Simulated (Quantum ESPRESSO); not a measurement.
# HfS2: optical spectrum from first principles, part 3 of 3

Aim: the dielectric function of HfS2, and the optical constants that follow from it.

Quantum ESPRESSO 7.5; DFT, PBE, plane waves with norm-conserving potentials (PseudoDojo), scalar-relativistic, independent-particle optical response without local fields and without the non-local commutator.

So far. Step 2 (Ground state): There is a gap, 1.26 eV on this mesh (points off the mesh can give less), so no carriers' term is needed.

### 5. Dielectric function

With the density converged, the vertical transitions are summed over the zone.

This step: DFT, PBE, plane waves with norm-conserving potentials (PseudoDojo), scalar-relativistic, independent-particle optical response without local fields and without the non-local commutator (Quantum ESPRESSO 7.5).

Contents of epsilon.in:

```
&inputpp
  prefix = 'x'
  outdir = './tmp'
  calculation = 'eps'
/
&energy_grid
  smeartype = 'gauss'
  intersmear = 0.2
  wmin = 0.0
  wmax = 22
  nw = 500
/
```

Started as:

```console
mpirun -n 4 epsilon.x -nk 4 -in epsilon.in
```

The log of the run:

```text
[banner, memory and clock lines left out]

     Broadcasting variables...

     IMPORTANT: XC functional enforced from input :
     Exchange-correlation= PBE
                           (   1   4   3   4   0   0   0)
     Any further DFT definition will be discarded

     G-vector sticks info

     Fermi energy [eV] is:  6.71312
     The system is a dielectric...
     metallic system: redefining wmin =     0.000000

     Performing eps calculation...

     xx,yy,zz plasmon frequences [eV] are:    18.554494749   18.554494799   18.462099070
```

The job ended after 1.7 s (4 MPI ranks of Arm Neoverse V2, shared host; peak memory 0.05 GiB).

Numbers from this step:

```
electronic dielectric constant ε∞, mean over x, y and z (by symmetry where fewer were run) : 10.30
main peak of Im epsilon, first axis                                                        : 2.485 eV
```

Some rows of epsi_x.dat:

```text
# energy grid [eV]     epsi_x  epsi_y  epsi_z
#
    0.176352705    0.034625806    0.034625806    0.015257734
    1.234468938    0.406330043    0.406330043    0.177364435
    2.292585170   14.226433111   14.226433111    4.431443531
    3.350701403   11.071029242   11.071029242    5.062654907
    4.408817635    4.487890654    4.487890654    3.742428677
    5.466933868    9.566466545    9.566466546    6.228424844
    6.525050100    9.144156503    9.144156504    6.603236018
    7.583166333    5.152388704    5.152388705    7.388047712
    8.641282565    5.127153994    5.127153995    8.964945770
    9.699398798    4.219336978    4.219336980    4.497708809
   10.757515030    2.993287539    2.993287541    2.633874289
   11.815631263    2.808121534    2.808121536    2.298690891
   12.873747495    2.670474087    2.670474090    3.074227195
   13.931863727    2.253209243    2.253209247    2.788696321
   14.989979960    1.754906611    1.754906616    1.593626234
   16.048096192    1.176724716    1.176724722    1.150592907
   17.106212425    0.751690254    0.751690263    0.777623060
   18.164328657    0.434159236    0.434159248    0.573000251
   19.222444890    0.380358180    0.380358197    0.359156011
   20.280561122    0.266204359    0.266204384    0.284163946
   21.338677355    0.251611791    0.251611833    0.247751102
```

The Im ε has structure finer than the step of the table below, so its rows give means over 1 eV, whole bins alone (the curve runs from 0 to 22 eV). Peaks (eV: height): E ∥ x or y 2.5: 25.0, 3.2: 12.3, 6.3: 10.7; E ∥ z 2.5: 7.28, 3.4: 6.34, 6.0: 9.67, 6.7: 8.29, 8.8: 9.72, 13.5: 3.83.

Values under the direct gap are tails of Lorentzian lines. Table of Im ε by photon energy; means over each step:

```tsv
photon energy (eV)	E ∥ x or y	E ∥ z
1	0.309	0.135
2	8.03	2.93
3	13.6	4.68
4	4.25	4.05
5	6.28	4.59
6	9.71	7.66
7	7.87	7.35
8	5.09	7.40
9	4.42	7.52
10	3.92	3.56
11	2.47	2.58
12	2.47	2.41
13	2.52	2.99
14	2.11	2.67
15	1.69	1.48
16	1.10	1.02
17	0.718	0.819
18	0.430	0.545
19	0.360	0.396
20	0.288	0.285
21	0.245	0.243
```

Re ε against photon energy:

```tsv
photon energy (eV)	E ∥ x or y	E ∥ z
0	11.5	7.88
1	12.6	8.37
2	21.4	11.5
3	3.89	5.81
4	3.40	5.45
5	7.75	7.97
6	2.88	5.45
7	-0.747	3.22
8	-0.815	1.78
9	-0.944	-1.92
10	-1.58	-2.37
11	-1.47	-0.730
12	-0.554	-0.196
13	-0.712	-0.556
14	-1.15	-1.97
15	-1.22	-1.37
16	-0.932	-0.911
17	-0.756	-0.755
18	-0.466	-0.496
19	-0.239	-0.338
20	-0.0880	-0.0944
21	0.0265	0.0353
22	0.152	0.183
```

Refractive index n and extinction k against photon energy:

```tsv
photon energy (eV)	n, E ∥ x or y	k, E ∥ x or y	n, E ∥ z	k, E ∥ z
0	3.39	0	2.81	0
2	4.66	0.548	3.42	0.492
4	2.01	0.805	2.41	0.596
6	2.53	1.88	2.87	1.67
8	1.45	1.70	2.17	1.71
10	1.13	1.69	0.901	1.78
12	0.953	1.21	1.05	1.14
14	0.808	1.34	0.781	1.61
16	0.530	1.10	0.531	1.09
18	0.334	0.760	0.360	0.791
20	0.325	0.440	0.320	0.444
22	0.434	0.189	0.484	0.226
```

The reflectivity at normal incidence has structure finer than the step of the table below, so its rows give means over 0.5 eV, whole bins alone (the curve runs from 0 to 22 eV). Peaks (eV: height): E ∥ x or y 2.69: 55.5, 3.53: 45.7, 7.27: 44.3, 10.80: 42.4, 16.58: 48.7, 17.55: 54.9, 18.25: 52.0; E ∥ z 9.83: 49.9, 14.28: 47.7, 15.65: 48.0, 17.33: 47.1, 17.81: 48.3, 18.34: 50.3, 19.40: 46.7.

Reflectivity at normal incidence against photon energy; means over each step:

```tsv
photon energy (eV)	E ∥ x or y (%)	E ∥ z (%)
0.5	30.1	22.8
1.0	31.5	23.7
1.5	34.7	25.8
2.0	41.8	29.7
2.5	52.3	29.5
3.0	39.8	23.6
3.5	39.6	26.2
4.0	18.6	22.1
4.5	23.5	23.0
5.0	28.2	26.2
5.5	35.3	28.9
6.0	36.1	33.7
6.5	40.0	30.2
7.0	41.5	31.4
7.5	39.2	31.5
8.0	34.8	32.6
8.5	34.4	36.1
9.0	34.7	45.3
9.5	32.2	47.8
10.0	36.9	45.9
10.5	37.9	37.6
11.0	39.6	33.6
11.5	25.8	28.6
12.0	27.1	25.7
12.5	26.9	22.0
13.0	29.2	26.1
13.5	31.5	31.0
14.0	35.9	44.5
14.5	34.2	45.5
15.0	39.3	43.3
15.5	43.3	45.0
16.0	42.5	42.2
16.5	47.7	42.1
17.0	45.5	42.7
17.5	52.7	45.2
18.0	47.8	44.6
18.5	47.0	44.9
19.0	39.3	43.1
19.5	38.5	44.4
20.0	34.1	34.8
20.5	29.2	31.1
21.0	25.4	24.7
21.5	22.9	22.0
```

The loss function −Im 1/ε at q → 0 has structure finer than the step of the table below, so its rows give means over 0.5 eV, whole bins alone (the curve runs from 0 to 22 eV). Peaks (eV: height): E ∥ x or y 21.52: 4.69; E ∥ z 20.77: 4.64.

Values under the direct gap are tails of Lorentzian lines. Loss function −Im 1/ε at q → 0 against energy loss; means over each step:

```tsv
energy loss (eV)	E ∥ x or y	E ∥ z
0.5	7.6e-4	7.3e-4
1.0	0.00170	0.00170
1.5	0.00329	0.00390
2.0	0.0112	0.0225
2.5	0.0327	0.0581
3.0	0.0896	0.0660
3.5	0.137	0.0740
4.0	0.156	0.0796
4.5	0.0919	0.0705
5.0	0.0674	0.0609
5.5	0.0759	0.0661
6.0	0.0947	0.0845
6.5	0.102	0.108
7.0	0.124	0.116
7.5	0.166	0.128
8.0	0.191	0.124
8.5	0.199	0.121
9.0	0.224	0.118
9.5	0.232	0.146
10.0	0.226	0.210
10.5	0.250	0.277
11.0	0.321	0.335
11.5	0.445	0.391
12.0	0.390	0.419
12.5	0.380	0.386
13.0	0.375	0.345
13.5	0.362	0.268
14.0	0.373	0.252
14.5	0.419	0.329
15.0	0.403	0.392
15.5	0.432	0.430
16.0	0.502	0.528
16.5	0.527	0.617
17.0	0.640	0.663
17.5	0.682	0.735
18.0	0.990	0.921
18.5	1.40	1.19
19.0	1.90	1.43
19.5	2.28	2.07
20.0	3.18	3.14
20.5	3.67	3.52
21.0	4.06	4.05
21.5	4.16	3.97
```

From ε follow the optical constants at some laser and lamp lines:

```tsv
wavelength (nm)	n xy	k xy	R (%) xy	1/α xy	n z	k z	R (%) z	1/α z
800	3.89	0.101	35.0	630 nm	3.08	0.058	26.0	1.1 µm
450	2.59	3.150	54.6	11 nm	2.70	0.911	25.6	39 nm
405	2.82	1.546	33.5	21 nm	2.63	0.544	21.9	59 nm
365	2.42	2.271	42.6	13 nm	2.97	0.983	29.0	30 nm
308	2.06	0.784	17.4	31 nm	2.46	0.569	20.0	43 nm
248	2.96	0.996	29.0	20 nm	2.96	0.885	28.1	22 nm
193	2.26	2.106	40.0	7.3 nm	2.37	1.400	28.8	11 nm
```

Below the direct gap, k and the depth come from the tails of the Lorentzian lines, not from transitions.

Rows near the edge hang on the gap, which this functional as a rule makes too small, and phonon-assisted absorption is left out.

### 6. Summary of results

| Property | Result |
| --- | --- |
| electronic dielectric constant ε∞, mean over x, y and z (by symmetry where fewer were run) (independent particles) | 10.3 |
| main peak of Im epsilon, first axis | 2.49 eV |

In words: At this level (PBE, independent particles) HfS2 has a mean ε∞ = 10.3 and n = 3.49 at 1550 nm (E ∥ x), and Im ε peaks at 2.5 eV (E ∥ x). Distinct maxima of Im ε, read by a parabola through the highest points, lie at 2.49 eV (25), 3.23 eV (12), 5.56 eV (10) and 6.30 eV (11) for E ∥ x or y. The static values by axis are 11.51 (xy), 7.88 (z). Excitons and phonon-assisted transitions are missing, and so are local fields; PBE gaps are as a rule too small, which pulls the onset down and ε∞ up. Spin-orbit coupling is left out although heavy atoms are present. epsilon.x leaves out the commutator of the non-local potential, so its intensities are off, as a rule too high. The sum runs over mesh points, so small or evenly spaced maxima can still be ripples of the mesh. The mesh misses the corner K of the hexagonal zone, so gaps read from it can be too wide where band edges lie there.

[Machine, clock, banner and «Message from routine» lines are left out of the logs.]

[Logs are printed without paths, hosts, clocks, repeated set-up lines and the standing remarks that a program may print on its own settings, such as how far it seeks lower states.]

[Hosts, paths, dates, database ids (printed as entryN), source tags and the programs' standing remarks are cut or masked in the printed files.]
